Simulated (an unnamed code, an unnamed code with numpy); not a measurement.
Computed results, one entry a study.

```
Carriers in TiO2
1.0
     0.00000    4.16361    4.16361
     4.16361    0.00000    4.16361
     4.16361    4.16361    0.00000
Ti O
4 8
Direct
  0.62500 0.62500 0.12500
  0.12500 0.62500 0.62500
  0.62500 0.12500 0.62500
  0.62500 0.62500 0.62500
  0.39041 0.39041 0.39041
  0.39041 0.82876 0.39041
  0.39041 0.39041 0.82876
  0.82876 0.39041 0.39041
  0.85959 0.85959 0.42124
  0.42124 0.85959 0.85959
  0.85959 0.42124 0.85959
  0.85959 0.85959 0.85959
# method: DFT PBEsol, scalar-relativistic, plane waves, PAW; PAW set soft_1
# program: the unnamed code and the unnamed code with numpy post-processing
# settings of one run: cutoff 600 eV, 6×6×6 k-mesh, fixed occupations, PAW set soft 1
# cost: 7 runs, 83 s in all on 4 threads of Arm Neoverse V1, shared host (the runs of this entry)
# notes: Semilocal functionals usually give gaps that are too small, and light masses that are too light along with them. A zone-centre mode is imaginary: this structure is unstable and would distort.
# gap: 1.790 eV, indirect
# valence-band maximum: Γ–K at 0.42
# conduction-band minimum: Γ
# hole masses (mₑ): 0.873, 3.43, 9.97
# hole valleys: 12
# Seebeck coefficient at 300 K, n-type 1e19 cm⁻³ (x, y, z): -322, -322, -322 µV/K
# Seebeck coefficient at 300 K, p-type 1e19 cm⁻³ (x, y, z): 609, 609, 609 µV/K
```

[Launcher and loader lines and one remark on files are left out of these logs.]

[Logs are printed without paths, hosts, clocks, repeated set-up lines and the standing remarks that a program may print on its own settings, such as how far it seeks lower states.]

[Hosts, paths, dates, database ids (printed as entryN), source tags and the programs' standing remarks are cut or masked in the printed files.]
